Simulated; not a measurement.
## P_Sr in SrO (Fm-3m), charge −1

Wanted: the geometry of P_Sr at charge −1 in SrO (Fm-3m), and the states that it brings. We take a cell of 54 host atoms with 1 Sr taken out and 1 P put in.

Program: an electronic-structure code. Level of theory: plane-wave PAW DFT, r2SCAN; relaxation and single points of a defect supercell at fixed charge in a uniform background. Results are calculated unless marked as measured.

## Step 1: Starting point

The cell holds 54 atoms: 26 Sr, 27 O and 1 P. Its edges and angles: a = 10.947 Å, b = 10.947 Å, c = 10.947 Å, α = 60.0°, β = 60.0°, γ = 60.0°. It derives from SrO (space group Fm-3m). Nearest the centre at fractional (0.500, 0.500, 0.500): P27 at 0.00 Å, O30 at 2.58 Å, O36 at 2.58 Å, O52 at 2.58 Å, O48 at 2.58 Å, O46 at 2.58 Å, O34 at 2.58 Å, Sr11 at 3.65 Å. The cell carries charge −1.

Coordinates:

```xyz
54
Lattice="0.0000 7.7404 7.7404 7.7404 0.0000 7.7404 7.7404 7.7404 0.0000" Properties=species:S:1:pos:R:3 pbc="T T T"
Sr    2.5801    2.5801    2.5801
O     0.0000    0.0000    0.0000
Sr    5.1603    5.1603    2.5801
O     2.5801    2.5801    0.0000
Sr    7.7404    7.7404    2.5801
O     5.1603    5.1603    0.0000
Sr    5.1603    2.5801    5.1603
O     2.5801    0.0000    2.5801
Sr    7.7404    5.1603    5.1603
O     5.1603    2.5801    2.5801
Sr   10.3205    7.7404    5.1603
O     7.7404    5.1603    2.5801
Sr    7.7404    2.5801    7.7404
O     5.1603    0.0000    5.1603
Sr   10.3205    5.1603    7.7404
O     7.7404    2.5801    5.1603
Sr   12.9007    7.7404    7.7404
O    10.3205    5.1603    5.1603
Sr    2.5801    5.1603    5.1603
O     0.0000    2.5801    2.5801
Sr    5.1603    7.7404    5.1603
O     2.5801    5.1603    2.5801
Sr    7.7404   10.3205    5.1603
O     5.1603    7.7404    2.5801
Sr    5.1603    5.1603    7.7404
O     2.5801    2.5801    5.1603
P     7.7404    7.7404    7.7404
O     5.1603    5.1603    5.1603
Sr   10.3205   10.3205    7.7404
O     7.7404    7.7404    5.1603
Sr    7.7404    5.1603   10.3205
O     5.1603    2.5801    7.7404
Sr   10.3205    7.7404   10.3205
O     7.7404    5.1603    7.7404
Sr   12.9007   10.3205   10.3205
O    10.3205    7.7404    7.7404
Sr    2.5801    7.7404    7.7404
O     0.0000    5.1603    5.1603
Sr    5.1603   10.3205    7.7404
O     2.5801    7.7404    5.1603
Sr    7.7404   12.9007    7.7404
O     5.1603   10.3205    5.1603
Sr    5.1603    7.7404   10.3205
O     2.5801    5.1603    7.7404
Sr    7.7404   10.3205   10.3205
O     5.1603    7.7404    7.7404
Sr   10.3205   12.9007   10.3205
O     7.7404   10.3205    7.7404
Sr    7.7404    7.7404   12.9007
O     5.1603    5.1603   10.3205
Sr   10.3205   10.3205   12.9007
O     7.7404    7.7404   10.3205
Sr   12.9007   12.9007   12.9007
O    10.3205   10.3205   10.3205
```

Known beforehand: the electronic dielectric constant, 3.86, and the static one, 21.43, computed on the host (DFPT, PBEsol, on the r2SCAN cell), and a cell off the functional's own equilibrium shifts the ionic part.

The cell's shortest repeat is 10.9 Å.

The run is spin-polarised, with the moment locked to 2 μB.

## Step 2: Relaxation, r2SCAN

Random displacements of about 0.05 Å break the site symmetry at the start, so that the relaxation can reach a distorted minimum if there is one. Forces are taken at one point at (¼, ¼, ¼). The cell holds 1 electron more than the neutral one, with a uniform background that keeps it neutral on the whole. The moment is locked at 2 μB to get this spin state; other moments, where tried, are runs of their own.

The input, qm1_M2.relax/input.yaml:

```yaml
crystal:
  lattice:
    - [0.0, 2.58013597, 2.58013597]
    - [2.58013597, 0.0, 2.58013597]
    - [2.58013597, 2.58013597, 0.0]
  atoms:
    - { symbol: Sr, position: [0.5, 0.5, 0.5] }
    - { symbol: O, position: [0.0, 0.0, 0.0] }
  supercell: [3, 3, 3]
  defects: [{ substitution: { at: 26, symbol: P } }]
total_charge: -1
basis:
  ecutwfc: 500
  xc_grid: 2
hamiltonian:
  xc: r2scan
  pseudopotentials: { kind: paw, paw: { folder: soft_1 } }
kpoints:
  mp_grid: { grid: [1, 1, 1], shift: [0.25, 0.25, 0.25] }
magnetization:
  spin_polarized: true
  initial_magnetization: 2
  spin_locking: { lock_magnetization: hard }
scf:
  occupations: { method: fixed }
  max_iter: 80
output:
  forces: true
  charged_corrections: { epsilon: 3.86, static_epsilon: 21.43 }
relax:
  f_tol: 0.02
  max_steps: 80
  random_displacement: { amplitude: 0.05, seed: 1222 }
checkpoint:
  write: "../qm1_M2.relax.run"
  compress: false
  write_wavefunctions: true
  write_every: 100000
```

Started as:

```bash
dft run input.yaml --threads 4 --pin off --max-ram 15073MiB --backend cpu --events-out ev --progress --plain --runs-dir out
```

Numbers of over 12 decimals in the logs are rounded to 6 here.

The log of the run:

```text
[... repeated set-up lines and file paths are left out, and long positions are rounded to six places ...]
Warning: This run holds its total moment fixed (magnetization.spin_locking.lock_magnetization: hard) and mixes its density by anderson or broyden (scf.mixing.algorithm, typed or taken by auto). [...]
Engine: dft, aarch64-unknown-linux-gnu
Pseudopotentials: kind: paw
Pseudopotential: Sr, paw, valence charge 10, recommended cutoff 500 eV (meta_gga), soft_1/Sr.paw
Pseudopotential: O, paw, valence charge 6, recommended cutoff 500 eV (meta_gga), soft_1/O.paw
Pseudopotential: P, paw, valence charge 5, recommended cutoff 500 eV (meta_gga), soft_1/P.paw
Functional definition: r2SCAN
  parameter k0 = 0.174
  parameter k1 = 0.065
  parameter a1 = 4.9479
  exchange = r2scan_x(k0 = k0, k1 = k1, a1 = a1)
  correlation = r2scan_c
Crystal: 54 atoms, lattice volume = 927.516 Å³
Basis set: ecut = 500 eV, 23505 PW (Γ), exchange–correlation on 160×160×160 points (8 copies of the dense FFT grid, shifted against one another)
Bands: 269, of which v1, the nominal top of the filled ones, is band 214 counted from 1 (213 counted from 0)
Symmetry: 1 space group operations
k-points: 1
Non-local potential: Sr, projectors of the file, l = 0: 3, l = 1: 2, l = 2: 2
Non-local potential: O, projectors of the file, l = 0: 2, l = 1: 2, l = 2: 1
Non-local potential: P, projectors of the file, l = 0: 2, l = 1: 2, l = 2: 1
PAW form: soft (Blöchl's): semilocal exchange-correlation on the pseudo side does not see the compensation charge
PAW frozen core: Sr, regenerated for the run's functional (the file was generated under x = pbe(κ = 0.804, μ = 0.219515), c = pbe(β = 0.066725))
PAW frozen core: O, regenerated for the run's functional (the file was generated under x = pbe(κ = 0.804, μ = 0.219515), c = pbe(β = 0.066725))
PAW frozen core: P, regenerated for the run's functional (the file was generated under x = pbe(κ = 0.804, μ = 0.219515), c = pbe(β = 0.066725))
PAW one-centre angular grid: Sr, 302 points (default); XC on 160 Gauss nodes
PAW one-centre angular grid: O, 302 points (default); XC on 160 Gauss nodes
PAW one-centre angular grid: P, 302 points (default); XC on 160 Gauss nodes
Initial density: superposition of atomic densities (chi_scale 0.1, normalization cell, long waves kept (reshape's long-wave potential 0.25 eV rms))
Starting moments: Σ|m| = 2 μB on 54 of 54 sites
Initial wavefunctions: pseudopotential atomic-orbital guess
Functional: x = r2scan, c = r2scan; τ floored in thin density (d = 2e-4 eV/Å³)
SCF iter   1: F=—  HF=-108623.819982 eV  |F-HF|=—  |Δ(HF+E_count)|=         —  Δρ=4.12e-2 (↑4.12e-2 ↓3.98e-2)  dr2=8.07e1  dr2_τ=5.48e-1  dr2_m=3.02e-2  M=2.000 μB ∫|m|=2.008 μB  β_m=1.20  ethr=3.10e-3  ⟨swp⟩=18.5  Hψ=4084  notcnv=0  defer=103
preconditioner: auto → Resta (q_TF=auto, 2.398 Å⁻¹)  ε∞=3.2  [insulator: Δε(μ)=0.059 eV  Ē_g=15.893 eV  n_scr=180 (ndim 8)  ℏωp=23.6 eV  f_vac=0.000  ε∞_Penn≈3.2]
spin=Collinear: Resta preconditioning applied to the charge; magnetization (m = ρ↑ − ρ↓) channel mixes plain (no charge-response kernel on spin).
SCF iter   2: F=—  HF=-108613.835112 eV  |F-HF|=—  |Δ(HF+E_count)|=    9.98e0  Δρ=1.69e-2 (↑1.69e-2 ↓1.68e-2)  dr2=2.06e1  dr2_τ=1.98e-1  dr2_m=1.73e-3  M=2.000 μB ∫|m|=2.129 μB  β_m=1.20  ethr=3.10e-3  ⟨swp⟩=6.0  Hψ=1007  notcnv=0  defer=103  κ⁻¹=1.0e0(r=1)
SCF iter   3: F=—  HF=-108614.226599 eV  |F-HF|=—  |Δ(HF+E_count)|=   3.91e-1  Δρ=1.50e-2 (↑1.50e-2 ↓9.77e-3)  dr2=6.28e0  dr2_τ=7.34e-2  dr2_m=4.30e-1  M=2.000 μB ∫|m|=2.314 μB  β_m=1.20  ethr=3.10e-3  ⟨swp⟩=3.5  Hψ=759  notcnv=0  defer=103  κ⁻¹=2.4e-1(r=2)
SCF iter   4: F=—  HF=-108615.244296 eV  |F-HF|=—  |Δ(HF+E_count)|=    1.02e0  Δρ=9.44e-3 (↑9.44e-3 ↓8.21e-3)  dr2=3.61e0  dr2_τ=2.33e-2  dr2_m=2.85e-2  M=2.000 μB ∫|m|=2.160 μB  β_m=1.20  ethr=1.47e-3  ⟨swp⟩=3.0  Hψ=751  notcnv=0  defer=104  κ⁻¹=8.1e-3(r=3)
SCF iter   5: F=—  HF=-108615.699080 eV  |F-HF|=—  |Δ(HF+E_count)|=   4.55e-1  Δρ=5.22e-3 (↑4.87e-3 ↓5.22e-3)  dr2=8.22e-1  dr2_τ=1.22e-2  dr2_m=3.46e-2  M=2.000 μB ∫|m|=2.318 μB  β_m=1.20  ethr=8.44e-4  ⟨swp⟩=4.5  Hψ=859  notcnv=0  defer=105  κ⁻¹=4.1e-3(r=4)
SCF iter   6: F=—  HF=-108615.944738 eV  |F-HF|=—  |Δ(HF+E_count)|=   2.46e-1  Δρ=2.85e-3 (↑2.85e-3 ↓2.15e-3)  dr2=2.33e-1  dr2_τ=2.75e-3  dr2_m=1.06e-2  M=2.000 μB ∫|m|=2.271 μB  β_m=1.20  ethr=1.92e-4  ⟨swp⟩=3.0  Hψ=749  notcnv=0  defer=106  κ⁻¹=2.2e-3(r=5)
SCF iter   7: F=—  HF=-108615.963828 eV  |F-HF|=—  |Δ(HF+E_count)|=   1.91e-2  Δρ=1.04e-3 (↑1.04e-3 ↓9.98e-4)  dr2=3.08e-2  dr2_τ=5.64e-4  dr2_m=3.32e-4  M=2.000 μB ∫|m|=2.190 μB  β_m=1.20  ethr=5.43e-5  ⟨swp⟩=4.0  Hψ=699  notcnv=0  defer=106  κ⁻¹=3.9e-4(r=6)
SCF iter   8: F=—  HF=-108615.969816 eV  |F-HF|=—  |Δ(HF+E_count)|=   5.99e-3  Δρ=7.17e-4 (↑7.17e-4 ↓6.51e-4)  dr2=1.23e-2  dr2_τ=1.86e-4  dr2_m=1.34e-4  M=2.000 μB ∫|m|=2.186 μB  β_m=1.20  ethr=7.19e-6  ⟨swp⟩=5.0  Hψ=691  notcnv=0  defer=106  κ⁻¹=6.1e-5(r=7)
SCF iter   9: F=—  HF=-108615.974079 eV  |F-HF|=—  |Δ(HF+E_count)|=   4.26e-3  Δρ=3.44e-4 (↑3.44e-4 ↓2.89e-4)  dr2=4.05e-3  dr2_τ=2.79e-5  dr2_m=1.13e-4  M=2.000 μB ∫|m|=2.183 μB  β_m=1.20  ethr=2.86e-6  ⟨swp⟩=4.0  Hψ=1059  notcnv=0  defer=106  κ⁻¹=1.1e-5(r=8)
SCF iter  10: F=—  HF=-108615.975673 eV  |F-HF|=—  |Δ(HF+E_count)|=   1.59e-3  Δρ=1.63e-4 (↑1.17e-4 ↓1.63e-4)  dr2=6.24e-4  dr2_τ=5.84e-6  dr2_m=2.13e-5  M=2.000 μB ∫|m|=2.186 μB  β_m=1.20  ethr=9.46e-7  ⟨swp⟩=2.5  Hψ=744  notcnv=0  defer=106  κ⁻¹=1.1e-5(r=8)
SCF iter  11: F=—  HF=-108615.975974 eV  |F-HF|=—  |Δ(HF+E_count)|=   3.01e-4  Δρ=1.27e-4 (↑1.27e-4 ↓6.33e-5)  dr2=1.44e-4  dr2_τ=2.69e-6  dr2_m=4.10e-5  M=2.000 μB ∫|m|=2.186 μB  β_m=1.20  ethr=1.46e-7  ⟨swp⟩=3.0  Hψ=858  notcnv=0  defer=106  κ⁻¹=2.3e-5(r=8)
SCF iter  12: F=—  HF=-108615.976171 eV  |F-HF|=—  |Δ(HF+E_count)|=   1.96e-4  Δρ=1.33e-4 (↑1.33e-4 ↓4.44e-5)  dr2=1.71e-4  dr2_τ=1.89e-6  dr2_m=3.34e-5  M=2.000 μB ∫|m|=2.186 μB  β_m=1.20  ethr=3.36e-8  ⟨swp⟩=3.0  Hψ=943  notcnv=0  defer=106  κ⁻¹=5.4e-6(r=8)
SCF iter  13: F=—  HF=-108615.976227 eV  |F-HF|=—  |Δ(HF+E_count)|=   5.60e-5  Δρ=1.23e-4 (↑1.23e-4 ↓4.25e-5)  dr2=1.54e-4  dr2_τ=1.69e-6  dr2_m=2.65e-5  M=2.000 μB ∫|m|=2.186 μB  β_m=1.20  ethr=3.36e-8  ⟨swp⟩=2.5  Hψ=688  notcnv=0  defer=106  κ⁻¹=2.8e-6(r=8)
SCF iter  14: F=—  HF=-108615.976401 eV  |F-HF|=—  |Δ(HF+E_count)|=   1.74e-4  Δρ=4.86e-5 (↑4.86e-5 ↓3.22e-5)  dr2=3.02e-5  dr2_τ=5.97e-7  dr2_m=3.51e-6  M=2.000 μB ∫|m|=2.186 μB  β_m=1.20  ethr=3.36e-8  ⟨swp⟩=4.0  Hψ=965  notcnv=0  defer=106  κ⁻¹=3.9e-6(r=8)
[...]
relax step   9: F+E_penalty+E_count = -108619.07953746 eV  Δ(F+E_penalty+E_count) = -6.292e-2 eV  max|allowed force component| = 2.932e-1 eV/Å  Δτ_max = 0.1037 Å  (7 SCF iters, dr2 threshold 1.00e-4 eV, accepted)
relax step  10: F+E_penalty+E_count = -108619.08752092 eV  Δ(F+E_penalty+E_count) = -7.983e-3 eV  max|allowed force component| = 1.167e-1 eV/Å  Δτ_max = 0.0428 Å  (7 SCF iters, dr2 threshold 5.37e-6 eV, accepted)
relax step  11: F+E_penalty+E_count = -108619.09227050 eV  Δ(F+E_penalty+E_count) = -4.750e-3 eV  max|allowed force component| = 8.469e-3 eV/Å  Δτ_max = 0.0200 Å  (8 SCF iters, dr2 threshold 8.51e-7 eV, accepted)
iter 1 solved again at ethr=4.10e-11 eV; its pass at ethr=3.10e-3 eV (dr2=1.75e-7 eV) is discarded
SCF iter   1: F=—  HF=-108619.092270 eV  |F-HF|=—  |Δ(HF+E_count)|=         —  Δρ=3.05e-6 (↑3.04e-6 ↓3.05e-6)  dr2=1.75e-7  dr2_τ=4.14e-9  dr2_m=6.39e-10  M=2.000 μB ∫|m|=2.213 μB  β_m=1.20  ethr=4.10e-11  ⟨swp⟩=1.0  Hψ=1308  notcnv=0  defer=104
SCF iter   2: F=—  HF=-108619.092270 eV  |F-HF|=—  |Δ(HF+E_count)|=   5.80e-8  Δρ=2.24e-6 (↑2.24e-6 ↓2.24e-6)  dr2=1.03e-7  dr2_τ=2.12e-9  dr2_m=2.32e-11  M=2.000 μB ∫|m|=2.213 μB  β_m=1.20  ethr=4.09e-11  ⟨swp⟩=2.0  Hψ=525  notcnv=0  defer=104  κ⁻¹=1.0e0(r=1)
SCF iter   3: F=-108619.092271 eV  HF=-108619.092271 eV  |F-HF|=4.51e-9  |Δ(HF+E_count)|=   8.59e-8  Δρ=4.56e-7 (↑4.44e-7 ↓4.56e-7)  dr2=8.95e-9  dr2_τ=2.39e-10  dr2_m=1.73e-10  M=2.000 μB ∫|m|=2.213 μB  ethr=2.34e-11  ⟨swp⟩=4.0  Hψ=1562  notcnv=0
SCF 12 converged in 3 iterations: F = -108619.092271 eV  dr2 = 8.95e-9
relax step  12: F+E_penalty+E_count = -108619.09227053 eV  Δ(F+E_penalty+E_count) = -2.616e-8 eV  max|allowed force component| = 8.463e-3 eV/Å  Δτ_max = 0.0000 Å  (3 SCF iters, accepted)
NSCF: frozen V_eff on 1 k-points
the band table was solved once a step of the walk had ended and its energy, with any forces and stress, was formed, with the checks that follow a solve (2884 applications of the Hamiltonian). They found nothing against the state; [...]
iter 1 solved again at ethr=2.13e-12 eV; its pass at ethr=3.10e-3 eV (dr2=9.12e-9 eV) is discarded
SCF iter   1: F=—  HF=-108619.092271 eV  |F-HF|=—  |Δ(HF+E_count)|=         —  Δρ=4.57e-7 (↑4.45e-7 ↓4.57e-7)  dr2=9.03e-9  dr2_τ=2.39e-10  dr2_m=1.73e-10  M=2.000 μB ∫|m|=2.213 μB  β_m=1.20  ethr=2.13e-12  ⟨swp⟩=2.0  Hψ=1876  notcnv=0
SCF iter   2: F=-108619.092271 eV  HF=-108619.092271 eV  |F-HF|=2.72e-9  |Δ(HF+E_count)|=   2.71e-9  Δρ=3.29e-7 (↑3.22e-7 ↓3.29e-7)  dr2=5.40e-9  dr2_τ=3.07e-11  dr2_m=8.19e-12  M=2.000 μB ∫|m|=2.213 μB  ethr=2.11e-12  ⟨swp⟩=3.0  Hψ=1006  notcnv=0
SCF 13 converged in 2 iterations: F = -108619.092271 eV  dr2 = 5.40e-9
NSCF: frozen V_eff on 1 k-points
the band table was solved once a step of the walk had ended and its energy, with any forces and stress, was formed, with the checks that follow a solve (1918 applications of the Hamiltonian). They found nothing against the state; [...]
SCF converged after 2 iterations
Stability not checked: this state was not tested for a lower state beside it, because the mixer in use, unlike msr1, does not test its closes by its own steps (another_mixer; see scf.mixing.algorithm and scf.lower_state_search)
Magnetization: 2.0000 μB (215.0000 up, 213.0000 down)
Absolute magnetization: 2.2138 μB (∫|ρ↑−ρ↓|, with the PAW one-centre terms)
Spin contamination: 0.0156 ħ² per cell (⟨S²⟩ above its minimum at these occupations)
Per-site moments (μB) at R_I (Å): [(0.0001094, 1.059431), (0.00319778, 1.030946), (7.610955028648665e-5, 1.057577), [... 51 left out ...]
Free energy (F): -108619.092271 eV
Harris-Foulkes:  -108619.092271 eV  (|F-HF|=2.72e-9)
Internal energy: -108619.092271 eV  (E = F + TS)
E sigma→0 (E₀):  -108619.092271 eV
Fermi energy:    8.677560 (↑ 8.677560, ↓ 7.658411) eV
--- Per-component energies (eV) ---
  E_band       = -1913.537041
  E_kinetic    = 10802.641679
  E_local      = -24004.517298  (includes V_loc(G=0)·N_el)
  E_nonlocal   = 7478.753275
  E_hartree    = 6541.946699
  E_xc         = -6338.742384
  E_vxc        = -7353.040130  (∫ρ·V_xc dr)
  E_paw        = -75515.654824  (= ΣΔE_a)
  E_vpaw       = -2343.125445  (= ΣTr[D̂ρ^β])
  E_aug_tail   = 0.007328  (compensation charges beyond the density's cutoff)
  E_vtau       = 421.850663  (kinetic-family band-sum trace: ∫τ·v_τ [+ j·A + Jᵃ·Aᵃ] dr)
  E_ewald      = -27578.776551
  E_core_change = -4.750194  (= ΣΔE_core)
  E_smearing   = -0.000000  (= −TS)
  E_closure    = 0.000000  (closes the sum)
  E_deformation_potential = -18.262055  (in the stress; not in F)
  Σ components = -108619.092271   (vs F -108619.092271, Δ=0.00e0)
--- Forces (eV/Å), atoms counted from 1 ---
  atom   1  Sr    -0.00092762    -0.00070736    -0.00124811
  atom   2  O      0.00077030     0.00264238    -0.00056491
  [... 6 atoms left out ...]
  atom   9  Sr     0.00009817    -0.00367469    -0.00263047
  [... 1 atom left out ...]
  atom  11  Sr    -0.00006808    -0.00216129     0.00146239
  [... 3 atoms left out ...]
  atom  15  Sr    -0.00717849     0.00581928    -0.00025303
  [... 11 atoms left out ...]
  atom  27  P      0.00012972     0.00107787    -0.00473687
  [... 2 atoms left out ...]
  atom  30  O     -0.00064125    -0.00048029    -0.00098379
  [... 3 atoms left out ...]
  atom  34  O     -0.00010042     0.00055906     0.00199592
  [... 1 atom left out ...]
  atom  36  O      0.00843267     0.00542137    -0.00051712
  [... 9 atoms left out ...]
  atom  46  O     -0.00844087     0.00654148    -0.00191387
  [... 1 atom left out ...]
  atom  48  O      0.00055142    -0.00017996    -0.00038469
  [... 3 atoms left out ...]
  atom  52  O      0.00078125     0.00053906     0.00236592
  [... 2 atoms left out ...]
  max |Σ_I F_I| component: 1.68e-2 eV/Å
--- Charged-cell corrections in eV (Makov–Payne, q = -1.000 e, ε = 21.430) ---
  F (periodic)     = -108619.092271  (uncorrected; the corrections below are reported, never added to it)
  E_corr1          = +0.099502  (monopole, q²α_M/2εL)
  F Makov-Payne    = -108618.992768  (F + E_corr1; no measured alignment; for a localised charge, not one spread in a band: unchecked)
  no potential alignment in this run, which stands beside a crystal: run the host's input off dft write-host-input, and read the two finished runs by dft place-levels (neither reads a slab, a wire or a sheet, whose cell leaves a vacuum)
--- Band table (eV) ---
  k-point 0 ↑: bands = ["-26.1557", "-26.1270", "-26.1234", "-26.1037", [... 261 left out ...] "15.4170", "15.4445", "15.6133", "15.6269"]
  k-point 0 ↓: bands = ["-26.1528", "-26.1240", "-26.1202", "-26.1006", [... 261 left out ...] "15.4321", "15.4649", "15.6551", "15.6728"]
--- Relaxed structure (12 steps of the walk, 12 accepted, 0 SCFs on fresh bases) ---
  F+E_penalty+E_count = -108619.09227053 eV   max|allowed force component| = 8.463e-3 eV/Å
  atoms:
    - { symbol: Sr, position: [0.167060, 0.167179, 0.165964] }
    - { symbol: O, position: [0.005693, -0.004923, 0.004607] }
    [... 6 atoms left out ...]
    - { symbol: Sr, position: [0.162444, 0.490083, 0.509530] }
    [... 1 atom left out ...]
    - { symbol: Sr, position: [0.175265, 0.499524, 0.825782] }
    [... 3 atoms left out ...]
    - { symbol: Sr, position: [0.162261, 0.838310, 0.509491] }
    [... 11 atoms left out ...]
    - { symbol: P, position: [0.438112, 0.561918, 0.436630] }
    [... 2 atoms left out ...]
    - { symbol: O, position: [0.319436, 0.313160, 0.686601] }
    [... 3 atoms left out ...]
    - { symbol: O, position: [0.330323, 0.670806, 0.329571] }
    [... 1 atom left out ...]
    - { symbol: O, position: [0.319119, 0.681573, 0.685862] }
    [... 9 atoms left out ...]
    - { symbol: O, position: [0.687471, 0.313416, 0.318280] }
    [... 1 atom left out ...]
    - { symbol: O, position: [0.680162, 0.320524, 0.679093] }
    [... 3 atoms left out ...]
    - { symbol: O, position: [0.687230, 0.681479, 0.318090] }
    [... 2 atoms left out ...]
```

Elapsed: 9.4 min, on 4 threads of Arm Neoverse V1, shared host; peak memory 3.8 GiB; 37 min of CPU time.

The steps of the relaxation:

```csv
step,energy less that of the first step (eV),largest force component (eV/Å)
1,0.0000,1.6365
2,-1.1765,0.5570
3,-1.4536,0.2750
4,-1.6070,0.8987
5,-1.9458,1.6134
6,-2.5423,1.9018
7,-2.8067,1.8639
8,-3.0402,1.3291
9,-3.1031,0.2932
10,-3.1111,0.1167
11,-3.1158,0.0085
12,-3.1159,0.0085
```

The atoms that moved most (Å, from the sites as typed, ahead of the random displacement, the mean shift of all atoms taken out):

```csv
atom,dx,dy,dz,length
P27,-0.008,-0.973,-0.005,0.973
O30,0.002,0.044,-0.269,0.272
O52,0.000,0.038,0.269,0.272
O46,-0.267,0.041,0.002,0.271
O36,0.267,0.035,0.000,0.270
O48,0.000,0.197,0.000,0.197
Sr25,-0.116,0.035,0.000,0.121
Sr15,0.115,0.036,0.000,0.121
```

The largest force component ends at 0.0085 eV/Å, within the tolerance of 0.02 eV/Å. The energy fell by 3.12 eV, counted from the randomly displaced start.

Neighbours of P27 at the end:

```
atom  distance (Å)
 O34         1.663
 O46         3.015
 O30         3.020
 O52         3.027
 O36         3.028
Sr25         3.114
 Sr9         3.114
Sr31         3.121
Sr15         3.127
```

Among the atoms that came to bonding distance: O34–P27 1.66 Å (from 2.58).

(Part 1 of 2 ends here.)

[Logs are printed without paths, hosts, clocks, repeated set-up lines and the standing remarks that a program may print on its own settings, such as how far it seeks lower states.]

[Hosts, paths, dates, database ids (printed as entryN), source tags and the programs' standing remarks are cut or masked in the printed files.]

[A defect's name tells the site on which it was built; relaxed atoms can leave that site.]

[For some hosts the program warned that the k-mesh of the response run may be too coarse for force constants and the static dielectric constant; such warnings are not shown here.]
